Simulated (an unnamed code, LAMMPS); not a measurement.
## Amorphous poly(p-phenylene) (as short chains C38H30) at 300 K (204 atoms): a reference run and its variants

Density of this cell: 1.20 g/cm³. The cell holds 204 atoms: 114 C and 90 H. Its edges and angles: a = 12.642 Å, b = 12.642 Å, c = 12.642 Å, α = 90.0°, β = 90.0°, γ = 90.0°. 3 poly(p-phenylene) chains of 6 units with methyl end groups placed at random, at 1.2 g/cm³; overlaps pushed apart, then 20 ps at 800 K with MMFF94 bonds, angles, torsions, charges and radii (Halgren, J. Comput. Chem. 17, 490 (1996)) in harmonic and 12-6 forms. Snapshot after 30 ps at 300 K and fixed volume.

Geometry: as built.

Reference run: Kohn-Sham DFT, PBE+D4, PAW (set soft_2), plane waves (unnamed code), cutoff 420 eV, Γ point, fixed occupations.

- r.m.s. force component: 1.033 eV/Å
- pressure: 5.12 GPa
- gap (highest filled to lowest empty level): 2.765 eV
- SCF cycles: 9
- time: 43 s on 4 threads of Arm Neoverse V2, shared host

Variants, in no order:
A. charge -1 (smearing 0.025 eV, spin polarised)
B. support functions medium
C. dispersion off
D. cutoff 350 eV
E. cutoff 200 eV

**Question.** Rank the variants by how far their forces lie from the reference's, least first.

B, C, D, A, E.

| variant | Δ force, r.m.s. (meV/Å) | share of r.m.s. force (%) |
| --- | --- | --- |
| B. support functions medium | 4.35 | 0.421 |
| C. dispersion off | 7.48 | 0.724 |
| D. cutoff 350 eV | 17.8 | 1.72 |
| A. charge -1 (smearing 0.025 eV, spin polarised) | 87.9 | 8.51 |
| E. cutoff 200 eV | 370 | 35.8 |

[Hosts, paths, dates, database ids (printed as entryN), source tags and the programs' standing remarks are cut or masked in the printed files.]

[The MMFF94 radii named for the starting cell were scaled by 0.96; in molecules described by MMFF94, hydrogen bound to N, O or S took a small fixed 12-6 site in their place.]
